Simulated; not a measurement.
# Moving the knobs of a GW run on Ge3N4 (Fd-3m), part 2 of 2

Aim: change settings of a G0W0 run on Ge3N4 (Fd-3m) and see what moves.

unnamed code; G0W0 on PBE, plane waves, PAW; PAW set soft_1. Known limits of the many-body steps: not at the basis limit; no spin-orbit coupling; coarse k mesh.

So far. Step 2 (The base run: 2×2×2 mesh, 365 empty bands, screening to …): The gap on the mesh goes from 1.86 eV to 2.77 eV, a correction of +0.91 eV, though a band edge has moved to another state.

## (3) Variant: all filled levels at the zone centre (continued)

Absolute levels on the run's own zero. QP, by row, the first 40 of 64 rows:

| k index | band | KS (eV) | Sigma_x (eV) | Sigma_c (eV) | Vxc (eV) | Z | QP linearised (eV) | QP (eV) | source | doubts |
| --- | --- | --- | --- | --- | --- | --- | --- | --- | --- | --- |
| 0 | 1 | -12.89 | -62.12 | 10.98 | -47.03 | 0.7368 | -17.28 | -17.01 | root | energies_apart |
| 0 | 2 | -12.89 | -62.12 | 10.98 | -47.03 | 0.7368 | -17.28 | -17.01 | root | energies_apart |
| 0 | 3 | -12.89 | -62.12 | 10.98 | -47.03 | 0.7368 | -17.28 | -17.01 | root | energies_apart |
| 0 | 4 | -12.88 | -62.19 | 10.97 | -47.09 | 0.7371 | -17.27 | -17 | root | energies_apart |
| 0 | 5 | -12.88 | -62.19 | 10.97 | -47.09 | 0.7371 | -17.27 | -17 | root | energies_apart |
| 0 | 6 | -12.88 | -62.19 | 10.97 | -47.09 | 0.7371 | -17.27 | -17 | root | energies_apart |
| 0 | 7 | -12.81 | -62.39 | 10.92 | -47.34 | 0.7368 | -17.22 | -16.94 | root | energies_apart |
| 0 | 8 | -12.81 | -62.39 | 10.92 | -47.34 | 0.7368 | -17.22 | -16.94 | root | energies_apart |
| 0 | 9 | -12.81 | -62.43 | 10.92 | -47.38 | 0.7372 | -17.22 | -16.93 | root | energies_apart |
| 0 | 10 | -12.81 | -62.43 | 10.92 | -47.38 | 0.7372 | -17.22 | -16.93 | root | energies_apart |
| 0 | 11 | -12.46 | -61.57 | 10.99 | -46.41 | 0.7451 | -16.89 | -16.64 | root | energies_apart |
| 0 | 12 | -12.46 | -61.57 | 10.99 | -46.41 | 0.7451 | -16.89 | -16.64 | root | energies_apart |
| 0 | 13 | -12.46 | -61.57 | 10.99 | -46.41 | 0.7451 | -16.89 | -16.64 | root | energies_apart |
| 0 | 14 | -12.4 | -61.7 | 10.8 | -46.75 | 0.7468 | -16.82 | -16.55 | root | energies_apart |
| 0 | 15 | -12.35 | -62.15 | 10.89 | -47.02 | 0.7489 | -16.85 | -16.58 | root | energies_apart |
| 0 | 16 | -12.35 | -62.15 | 10.89 | -47.02 | 0.7489 | -16.85 | -16.58 | root | energies_apart |
| 0 | 17 | -12.26 | -62.32 | 10.83 | -47.28 | 0.7483 | -16.74 | -16.46 | root | energies_apart |
| 0 | 18 | -12.26 | -62.32 | 10.83 | -47.28 | 0.7483 | -16.74 | -16.46 | root | energies_apart |
| 0 | 19 | -12.26 | -62.32 | 10.83 | -47.28 | 0.7483 | -16.74 | -16.46 | root | energies_apart |
| 0 | 20 | -12.26 | -62.55 | 10.96 | -47.3 | 0.7488 | -16.81 | -16.55 | root | energies_apart |
| 0 | 21 | -12.26 | -62.55 | 10.96 | -47.3 | 0.7488 | -16.81 | -16.55 | root | energies_apart |
| 0 | 22 | -12.26 | -62.55 | 10.96 | -47.3 | 0.7488 | -16.81 | -16.55 | root | energies_apart |
| 0 | 23 | -12.23 | -62.37 | 10.82 | -47.34 | 0.7478 | -16.7 | -16.43 | root | energies_apart |
| 0 | 24 | -12.23 | -62.37 | 10.82 | -47.34 | 0.7478 | -16.7 | -16.43 | root | energies_apart |
| 0 | 25 | -12.23 | -62.37 | 10.82 | -47.34 | 0.7478 | -16.7 | -16.43 | root | energies_apart |
| 0 | 26 | -12.21 | -62.48 | 10.88 | -47.35 | 0.748 | -16.73 | -16.46 | root | energies_apart |
| 0 | 27 | -12.21 | -62.48 | 10.88 | -47.35 | 0.748 | -16.73 | -16.46 | root | energies_apart |
| 0 | 28 | -12.17 | -62.58 | 10.83 | -47.53 | 0.7484 | -16.66 | -16.39 | root | energies_apart |
| 0 | 29 | -12.17 | -62.58 | 10.83 | -47.53 | 0.7484 | -16.66 | -16.39 | root | energies_apart |
| 0 | 30 | -12.17 | -62.58 | 10.83 | -47.53 | 0.7484 | -16.66 | -16.39 | root | energies_apart |
| 0 | 31 | -6.341 | -26.54 | 9.35 | -16.51 | 0.6591 | -7.022 | -7.016 | root |  |
| 0 | 32 | -3.54 | -27.28 | 8.788 | -17.85 | 0.6943 | -4.192 | -4.182 | root |  |
| 0 | 33 | -2.522 | -27.76 | 8.67 | -18.41 | 0.6987 | -3.219 | -3.209 | root |  |
| 0 | 34 | -2.522 | -27.76 | 8.67 | -18.41 | 0.6987 | -3.219 | -3.209 | root |  |
| 0 | 35 | -2.522 | -27.76 | 8.67 | -18.41 | 0.6987 | -3.219 | -3.209 | root |  |
| 0 | 36 | -1.518 | -29.08 | 8.377 | -19.98 | 0.7078 | -2.254 | -2.245 | root |  |
| 0 | 37 | -1.518 | -29.08 | 8.377 | -19.98 | 0.7078 | -2.254 | -2.245 | root |  |
| 0 | 38 | -1.518 | -29.08 | 8.377 | -19.98 | 0.7078 | -2.254 | -2.245 | root |  |
| 0 | 39 | 1.089 | -21.98 | 5.519 | -15.78 | 0.7424 | 0.4081 | 0.4133 | root |  |
| 0 | 40 | 2.098 | -21.56 | 5.293 | -15.67 | 0.7291 | 1.494 | 1.5 | root |  |

Against the base:

| setting | base | variant |
| --- | --- | --- |
| empty bands | 365 | 325 |
| screening cutoff (eV) | 108 | 100 |
| levels asked | v4 to c4 | lowest to c2 |
| points asked | band edges | [[0, 0, 0]] |

## (4) Variant: other PAW set

This step: G0W0 on PBE, plane waves, PAW.

File input.yaml:

```yaml
crystal:
  lattice:
    - [0.0, 4.15455, 4.15455]
    - [4.15455, 0.0, 4.15455]
    - [4.15455, 4.15455, 0.0]
  atoms:
    - { symbol: Ge, position: [0.625, 0.625, 0.625] }
    - { symbol: Ge, position: [0.125, 0.625, 0.625] }
    - { symbol: Ge, position: [0.625, 0.625, 0.125] }
    - { symbol: Ge, position: [0.625, 0.125, 0.625] }
    - { symbol: Ge, position: [0.0, 0.0, 0.0] }
    - { symbol: Ge, position: [0.25, 0.25, 0.25] }
    - { symbol: "N", position: [0.3832, 0.3832, 0.3832] }
    - { symbol: "N", position: [0.3996, 0.8668, 0.8668] }
    - { symbol: "N", position: [0.3832, 0.3832, 0.8504] }
    - { symbol: "N", position: [0.8668, 0.3996, 0.8668] }
    - { symbol: "N", position: [0.8504, 0.3832, 0.3832] }
    - { symbol: "N", position: [0.8668, 0.8668, 0.8668] }
    - { symbol: "N", position: [0.3832, 0.8504, 0.3832] }
    - { symbol: "N", position: [0.8668, 0.8668, 0.3996] }
kpoints:
  mp_grid: { grid: [2, 2, 2] }
hamiltonian:
  xc: pbe
  pseudopotentials: { kind: paw, source: jth }
scf:
  occupations: { method: fixed }
gw:
  n_empty_bands: 325
  ecut_chi: 100
  qp_bands: [v4, c4]
  qp_kpoints: band_edges
  screening: { model: contour_deformation }
```

Started as:

```
dft run input.yaml --threads 2 --pin off --max-ram 73728MiB --backend cuda --events-out ev --progress --plain --runs-dir out --devices 1 --max-vram 13GiB
```

Numbers of over 12 decimals in the logs are rounded to 6 here.

The log of the run:

```text
Warning: <dir> the checks of this Ge dataset prove no rule for summing its radial tables, as where they were carried onto another mesh than they were made on, and Gregory's rule is taken, under which a leading mesh point left out moves its sums only by what lay on the interval it spanned. That does not make them correct, and they differ from Quantum ESPRESSO's on this file; a re-export a fraction of a mesh step off can move them. hamiltonian.pseudopotentials.radial_quadrature: simpson_from_first_knot sums it by `pw.x`'s rule; on a PAW file no value gives `pw.x`'s numbers. What more to know: hamiltonian.pseudopotentials.radial_quadrature, in the input reference
Warning: <dir> the checks of this N dataset prove no rule for summing its radial tables, as where they were carried onto another mesh than they were made on, and Gregory's rule is taken, under which a leading mesh point left out moves its sums only by what lay on the interval it spanned. That does not make them correct, and they differ from Quantum ESPRESSO's on this file; a re-export a fraction of a mesh step off can move them. hamiltonian.pseudopotentials.radial_quadrature: simpson_from_first_knot sums it by `pw.x`'s rule; on a PAW file no value gives `pw.x`'s numbers. What more to know: hamiltonian.pseudopotentials.radial_quadrature, in the input reference
[...]
SCF 1 converged in 9 iterations: F = -28828.427620 eV  dr2 = 1.95e-8
[...]
G₀W₀ screening: q 1/3
[... further progress lines ...]
[...]
SCF converged after 9 iterations
Free energy (F): -28828.427620 eV
[...]
Internal energy: -28828.427620 eV  (E = F + TS)
E sigma→0 (E₀):  -28828.427620 eV
Fermi energy:    13.552255 eV
[...]
--- Band table (eV) ---
  k-point 0: bands = [... 58 lower, 13.2578, 13.5523, 13.5523, 13.5523, 15.4029, 15.6302, 15.6302, 15.6302, ... 10 higher]
  k-point 1: bands = [... 58 lower, 12.8710, 13.0013, 13.4647, 13.4647, 17.0264, 17.1271, 18.2226, 18.2226, ... 10 higher]
  k-point 2: bands = [... 58 lower, 12.6005, 12.6005, 13.4030, 13.4030, 18.2250, 18.2250, 18.9964, 18.9964, ... 10 higher]
[...]
0    59     13.2578   -22.7412     3.6022   -18.9365  0.7615    13.0547    13.0553  root
     0    60     13.5523   -22.5226     3.5741   -18.7744  0.7619    13.3777    13.3781  root
     0    61     13.5523   -22.5226     3.5741   -18.7744  0.7619    13.3777    13.3781  root
     0    62     13.5523   -22.5226     3.5741   -18.7744  0.7619    13.3777    13.3781  root
     0    63     15.4029   -13.8918    -4.1488   -18.9532  0.7895    16.3269    16.3154  root
     0    64     15.6302   -10.6744    -3.9774   -15.1521  0.8041    16.1335    16.1306  root
     0    65     15.6302   -10.6744    -3.9774   -15.1521  0.8041    16.1335    16.1306  root
     0    66     15.6302   -10.6744    -3.9774   -15.1521  0.8041    16.1335    16.1306  root
[...]
2    63     18.2250   -12.5192    -4.6171   -18.1167  0.7765    19.2190    19.2053  root
     2    64     18.2250   -12.5192    -4.6171   -18.1167  0.7765    19.2190    19.2053  root
     2    65     18.9964   -12.4028    -4.5684   -17.9550  0.7800    19.9992    19.9802  root
     2    66     18.9964   -12.4028    -4.5684   -17.9550  0.7800    19.9992    19.9802  root
```

Elapsed: 15 s, on 1 × NVIDIA H100 80GB HBM3 (shared by 6 runs) with 2 threads of AMD EPYC 7R13 (Zen 3), shared host; peak memory 1.7 GiB.

The G0W0 gap on the mesh is 2.752 eV.

Against the base:

| setting | base | variant |
| --- | --- | --- |
| files | PAW set soft_1 | JTH PAW |
| empty bands | 365 | 325 |
| screening cutoff (eV) | 108 | 100 |

| quantity | variant | base |
| --- | --- | --- |
| starting gap on the mesh | 1.851 | 1.856 |
| G0W0 gap on the mesh | 2.752 | 2.766 |
| least direct G0W0 gap on the computed points | 2.752 | 2.766 |
| Z at the valence top | 0.762 | 0.762 |
| Z at the conduction bottom | 0.804 | 0.805 |

## (5) What came out

* base: 2.77 eV, 5.9 s
* all filled levels at the zone centre: direct gap at the listed points 2.76 eV, 6.6 s
* other PAW set: 2.75 eV, 15 s

**Reading.** All filled levels at the zone centre: only the listed points were computed; the least direct gap there is 2.76 eV, with empty bands, screening cutoff, levels asked and points asked changed against the base. Other PAW set: the gap moves by −0.01 eV and the time by a factor of 2.5 (the plane-wave cutoff goes from 420 to 1320 eV). The variant differs from the base in files, empty bands and screening cutoff together, so the change can't be laid to one of them. All runs here use a coarse mesh and modest cutoffs; they test settings and are not final values. The 2×2×2 mesh is coarse for this cell (its supercell is 12 Å along the shortest edge). The RPA ε∞ on it, from the PBE start, is 10.34; such meshes misread the long-range screening, most where the gap is narrow. The many-body steps are scalar-relativistic: spin-orbit coupling is not in them.

[Paths, hosts, dates, memory and timing lines, banners, echoed tables and standing remarks are left out of the program output.]

[Logs are printed without paths, hosts, clocks, repeated set-up lines and the standing remarks that a program may print on its own settings, such as how far it seeks lower states.]

[Runs of the session that timed out or met a known fault of the program may be left out.]

[Cells called generated may have been cut or substituted from an entry of the Crystallography Open Database or the Materials Project.]

[Hosts, paths, dates, database ids (printed as entryN), source tags and the programs' standing remarks are cut or masked in the printed files.]
